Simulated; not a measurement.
**The self-interstitial Hf_i (6-fold void) in HfO2 (P2_1/c) at charge +4**

Wanted: the geometry of Hf_i (6-fold void) at charge +4 in HfO2 (P2_1/c), and the states that it brings. We take a cell of 96 host atoms with 1 Hf put in.

Method: plane-wave PAW DFT, r2SCAN; relaxation and single points of a defect supercell at fixed charge in a uniform background.

**1. The structure**

The cell holds 97 atoms: 33 Hf and 64 O. Cell: a = 10.229 Å, b = 10.363 Å, c = 10.593 Å, α = 90.0°, β = 99.5°, γ = 90.0°. It derives from HfO2 (space group P2_1/c). Nearest the centre at fractional (0.435, 0.235, 0.483): Hf97 at 0.00 Å, O11 at 2.00 Å, Hf15 at 2.02 Å, O19 at 2.02 Å, O60 at 2.04 Å, O22 at 2.13 Å, O69 at 2.21 Å, O5 at 2.58 Å. The cell carries charge +4.

The host's dielectric constants go in as inputs: principal values (4.68, 5.06, 5.10) for the electrons alone, principal values (15.30, 19.46, 21.76) with the ions, computed on the host (DFPT, PBEsol, on the r2SCAN cell), and a cell off the functional's own equilibrium shifts the ionic part.

The cell's shortest repeat is 10.2 Å.

**2. Relaxation, r2SCAN**

Each atom starts 0.05 Å or so off its site in a random direction. Forces are taken at one point at (¼, ¼, ¼). The cell holds 4 electrons fewer than the neutral one, with a uniform background that keeps it neutral on the whole.

File qp4.relax/input.yaml:

```yaml
crystal:
  lattice:
    - [5.11472524, 0.0, 0.00439096]
    - [0.0, 5.18131434, 0.0]
    - [-0.8752188, 0.0, 5.22383757]
  atoms:
    - { symbol: Hf, position: [0.27617734, 0.45817284, 0.70826142] }
    - { symbol: Hf, position: [0.72382266, 0.95817284, 0.79173858] }
    - { symbol: Hf, position: [0.72382266, 0.54182716, 0.29173858] }
    - { symbol: Hf, position: [0.27617734, 0.04182716, 0.20826142] }
    - { symbol: O, position: [0.44799697, 0.74237157, 0.97842192] }
    - { symbol: O, position: [0.55200303, 0.24237157, 0.52157808] }
    - { symbol: O, position: [0.55200303, 0.25762843, 0.02157808] }
    - { symbol: O, position: [0.44799697, 0.75762843, 0.47842192] }
    - { symbol: O, position: [0.06994267, 0.33347536, 0.34426322] }
    - { symbol: O, position: [0.93005733, 0.83347536, 0.15573678] }
    - { symbol: O, position: [0.93005733, 0.66652464, 0.65573678] }
    - { symbol: O, position: [0.06994267, 0.16652464, 0.84426322] }
  supercell: [2, 2, 2]
  defects:
    - { interstitial: { symbol: Hf, position: [0.434648, 0.235182, 0.483403] } }
total_charge: 4
basis:
  ecutwfc: 500
  xc_grid: 2
hamiltonian:
  xc: r2scan
  pseudopotentials: { kind: paw, paw: { folder: soft_1 } }
kpoints:
  mp_grid: { grid: [1, 1, 1], shift: [0.25, 0.25, 0.25] }
scf:
  occupations: { method: fixed }
  max_iter: 100
output:
  forces: true
  charged_corrections:
    epsilon: [[5.04, 0.0, 0.14], [0.0, 5.06, 0.0], [0.14, 0.0, 4.74]]
    static_epsilon: [[21.35, 0.0, 1.58], [0.0, 19.46, 0.0], [1.58, 0.0, 15.71]]
relax:
  f_tol: 0.02
  max_steps: 80
  random_displacement: { amplitude: 0.05, seed: 8994 }
checkpoint:
  write: "../qp4.relax.run"
  compress: false
  write_wavefunctions: true
  write_every: 100000
```

Run with:

```console
dft run input.yaml --threads 32 --pin off --max-ram 56524MiB --backend cuda --events-out ev --progress --plain --runs-dir out --max-vram 78GiB
```

The log of the run:

```text
Engine: dft, aarch64-unknown-linux-gnu
[...]
Pseudopotential: Hf, paw, valence charge 26, recommended cutoff 500 eV (meta_gga), soft_1/Hf.paw
Pseudopotential: O, paw, valence charge 6, recommended cutoff 500 eV (meta_gga), soft_1/O.paw
Functional definition: r2SCAN
[...]
Crystal: 97 atoms, lattice volume = 1107.655 Å³
Basis set: ecut = 500 eV, 28081 PW (Γ), exchange–correlation on 150×160×160 points (8 copies of the dense FFT grid, shifted against one another)
Bands: 743, of which v1, the nominal top of the filled ones, is band 619 counted from 1 (618 counted from 0)
[...]
k-points: 1
[...]
Functional: x = r2scan, c = r2scan; τ floored in thin density (d = 2e-4 eV/Å³)
[...]
SCF iter   2: F=—  HF=-555866.581474 eV  |F-HF|=—  |Δ(HF+E_count)|=    2.34e1  Δρ=6.72e-2  dr2=7.35e1  dr2_τ=1.30e1  ethr=3.10e-3  ⟨swp⟩=4.0  Hψ=1669  notcnv=0  defer=120
[...]
SCF 1 converged in 15 iterations: F = -555849.905403 eV  dr2 = 2.57e-6
[...]
relax step   1: F+E_penalty+E_count = -555849.90540322 eV  Δ(F+E_penalty+E_count) = +0.000e0 eV  max|allowed force component| = 2.366e1 eV/Å  Δτ_max = 0.0000 Å  (15 SCF iters, dr2 threshold 1.00e-5 eV [...]
[...]
SCF iter   2: F=—  HF=-555858.352795 eV  |F-HF|=—  |Δ(HF+E_count)|=   8.16e-1  Δρ=6.99e-3  dr2=4.31e-1  dr2_τ=3.71e-2  ethr=2.36e-4  ⟨swp⟩=4.0  Hψ=1250  notcnv=0  defer=122
[...]
SCF iter   7: F=-555858.275924 eV  HF=-555858.275931 eV  |F-HF|=7.01e-6  |Δ(HF+E_count)|=   5.26e-5  Δρ=4.97e-5  dr2=2.93e-5  dr2_τ=2.17e-6  ethr=8.08e-9  ⟨swp⟩=3.0  Hψ=2813  notcnv=0
SCF 2 converged in 7 iterations: F = -555858.275924 eV  dr2 = 2.93e-5
[...]
relax step   7: F+E_penalty+E_count = -555863.99093855 eV  Δ(F+E_penalty+E_count) = -5.547e-4 eV  max|allowed force component| = 7.531e-3 eV/Å  Δτ_max = 0.0041 Å  (7 SCF iters, accepted)
[...]
SCF converged after 2 iterations
[...]
```

The job ended after 11 s (1 × NVIDIA GB200 with 32 threads of Arm Neoverse V2, shared host; peak memory 2.6 GiB).

The steps of the relaxation:

```csv
step,energy less that of the first step (eV),largest force component (eV/Å)
1,0.0000,23.6591
2,-8.3705,9.2434
3,-13.2684,3.5113
4,-14.0533,0.4413
5,-14.0783,0.1855
6,-14.0850,0.0464
7,-14.0855,0.0075
```

The atoms that moved most (Å, from the sites as typed, ahead of the random displacement, the mean shift of all atoms taken out):

```csv
atom,dx,dy,dz,length
Hf15,-0.300,0.028,0.437,0.531
O6,0.200,0.212,0.392,0.489
Hf49,0.327,0.011,-0.176,0.372
O20,-0.150,0.098,0.133,0.223
O19,0.050,-0.038,0.209,0.218
Hf2,-0.059,0.205,-0.030,0.216
O18,-0.091,0.045,0.180,0.207
Hf13,-0.146,0.005,0.140,0.203
```

The largest force component ends at 0.0075 eV/Å, within the tolerance of 0.02 eV/Å. The energy fell by 14.09 eV, counted from the randomly displaced start.

Neighbours of Hf97 at the end:

```csv
atom,distance (Å)
O60,1.969
O11,1.987
O19,2.064
O22,2.080
O69,2.126
O6,2.276
O5,2.497
Hf15,2.680
```

**3. Single point**

Defect states can disperse in a cell of this size, so the energy is taken again at a 2×2×2 shifted mesh, on the relaxed structure. This run also reports how far each state near the gap is spread.

The sampling is now a 2×2×2 shifted mesh.

File qp4.point/input.yaml:

```yaml
crystal:
  checkpoint: "../qp4.relax.run"
  host: checkpoint
total_charge: 4
basis:
  ecutwfc: 500
  xc_grid: 2
hamiltonian:
  xc: r2scan
  pseudopotentials: { kind: paw, paw: { folder: soft_1 } }
kpoints:
  mp_grid: { grid: [2, 2, 2], shift: [0.5, 0.5, 0.5] }
scf:
  occupations: { method: fermi_dirac, width: 0.01 }
  max_iter: 100
output:
  forces: true
  eigenvalues: true
  charged_corrections:
    epsilon: [[5.04, 0.0, 0.14], [0.0, 5.06, 0.0], [0.14, 0.0, 4.74]]
    static_epsilon: [[21.35, 0.0, 1.58], [0.0, 19.46, 0.0], [1.58, 0.0, 15.71]]
    defect_position: [0.434648, 0.235182, 0.483403]
  eigenstates: { localisation: true }
  populations: true
checkpoint:
  read: "../qp4.relax.run"
  write: "../qp4.point.run"
  compress: false
  write_wavefunctions: false
  write_every: 100000
```

The log of the run:

```text
crystal.checkpoint: the structure is that of <dir>, a `relax` run, at its step 7: its result, under r2scan at a charge of 4 e; 97 atoms read, 0 with a starting moment; crystal.structure_sha256 for thi [...]
[...]
Crystal: 97 atoms, lattice volume = 1107.655 Å³
Basis set: ecut = 500 eV, 28081 PW (Γ), exchange–correlation on 150×160×160 points (8 copies of the dense FFT grid, shifted against one another)
Bands: 743, of which v1, the nominal top of the filled ones, is band 619 counted from 1 (618 counted from 0)
[...]
k-points: 4 of 8 (time reversal used)
[...]
SCF iter   2: F=—  HF=-555863.987222 eV  |F-HF|=—  |Δ(HF+E_count)|=   7.23e-3  Δρ=1.99e-5  dr2=2.40e-6  dr2_τ=2.21e-7  ethr=9.39e-10  ⟨swp⟩=2.0  Hψ=4519  notcnv=0
[...]
SCF iter   4: F=-555863.987222 eV  HF=-555863.987222 eV  |F-HF|=1.93e-8  |Δ(HF+E_count)|=   1.91e-8  Δρ=1.95e-6  dr2=3.38e-8  dr2_τ=2.87e-9  ethr=8.08e-12  ⟨swp⟩=5.0  Hψ=10538  notcnv=0
SCF 1 converged in 4 iterations: F = -555863.987222 eV  dr2 = 3.38e-8
[...]
SCF converged after 4 iterations
Free energy (F): -555863.987222 eV
[...]
Fermi energy:    14.717620 eV
[...]
--- Löwdin populations: 97 sites ---
[...]
spilling = 0.002610 (of n_electrons = 1238.000000)
[...]
```

Run time: 6.3 s. Hardware: 1 × NVIDIA GB200 with 32 threads; peak memory 3.8 GiB; 70 s of CPU time.

Under r2SCAN at a 2×2×2 shifted mesh the largest force component on this structure is 0.01 eV/Å.

From eigenstates.tsv, first k-point; energies on the run's zero. The participation number counts the atoms that a state is spread over, of 97; bands count from 0.

```csv
spin,band,energy (eV),occupation,participation,largest share on,share
both,613,12.522,2.00,42.2,O34,0.06
both,614,12.577,2.00,35.0,O47,0.08
both,615,12.613,2.00,44.1,O48,0.06
both,616,12.656,2.00,35.0,O93,0.07
both,617,12.838,2.00,29.4,O81,0.07
both,618,12.858,2.00,33.1,O48,0.06
both,619,16.570,0.00,7.4,Hf97,0.26
both,620,17.232,0.00,10.9,Hf97,0.22
both,621,17.813,0.00,37.1,Hf26,0.07
both,622,17.892,0.00,47.1,Hf40,0.05
both,623,17.974,0.00,57.1,Hf49,0.04
```

Under r2SCAN at the first k-point of a 2×2×2 shifted mesh, the highest filled state is spread over 33 of 97 atoms, and the lowest empty one, 3.71 eV above it, is spread over 7 of 97 atoms.

From the caveats of place-levels on the r2SCAN run of this state at a 2×2×2 shifted mesh, each cut to its opening words:

- charge +4: it parts from the run at its places by a charge that spreads by about 2.6 Å along one vector (1.8 Å or more is wide), by its potential at epsilon [[5.04, 0, [...]
- charge +4: its alignment with the host at atomic sites is doubtful: the mean over the far sites moves by +0.0652 eV from their farther parts to their nearer, more than [...]
- charge +4: its displacements don't fall off away from the defect: farther atoms stand 0.04 Å off the host's places

**4. Results**

```yaml
charge: +4
total_moment: none, the run has no spin polarisation
energy_gained_in_the_first_finished_relaxation_of_this_state_as_set_up: 14.09 eV, from the start as set up
largest_displacement_from_the_places_given_at_the_start: 0.53 Å
neighbours_of_hf97: O 1.97, O 1.99, O 2.06, O 2.08, O 2.13, O 2.28 Å
highest_filled_state_at_the_first_k_point: spread over 33 of 97 atoms
lowest_empty_state_at_the_first_k_point: 3.71 eV above it, spread over 7 of 97 atoms
```

**Reading.** At charge +4 the cell relaxes by 14.09 eV from its start (a figure that depends in part on that start) in its first finished relaxation; after the last one (r2SCAN) atoms stand up to 0.53 Å from the places given at the start; at the first k-point the highest filled state is spread over 33 of 97 atoms and the lowest empty one lies 3.71 eV above it. place-levels (r2SCAN) holds charge +4 at 0 μB, and puts (+4/+3) at 2.60 eV above the valence top, with a gap of 4.60 eV. The energy fell by 14.086 eV from the randomly displaced start; against the sites as typed, Hf15 ends farthest off, by 0.53 Å, once the mean shift is taken out. Against a neutral run at the same places, place-levels reads the difference in charge as wide (2.57 Å where it is widest against the cell, wide from 1.81 Å); the carrier so read can be that of either run. What this leaves open: r2SCAN makes the gap too small and tends to spread out bound carriers; spin–orbit coupling, which can matter with heavy atoms, is left out.

[Logs are printed without paths, hosts, clocks, repeated set-up lines and the standing remarks that a program may print on its own settings, such as how far it seeks lower states.]

[Hosts, paths, dates, database ids (printed as entryN), source tags and the programs' standing remarks are cut or masked in the printed files.]

[A defect's name tells the site on which it was built; relaxed atoms can leave that site.]

[For some hosts the program warned that the k-mesh of the response run may be too coarse for force constants and the static dielectric constant; such warnings are not shown here.]
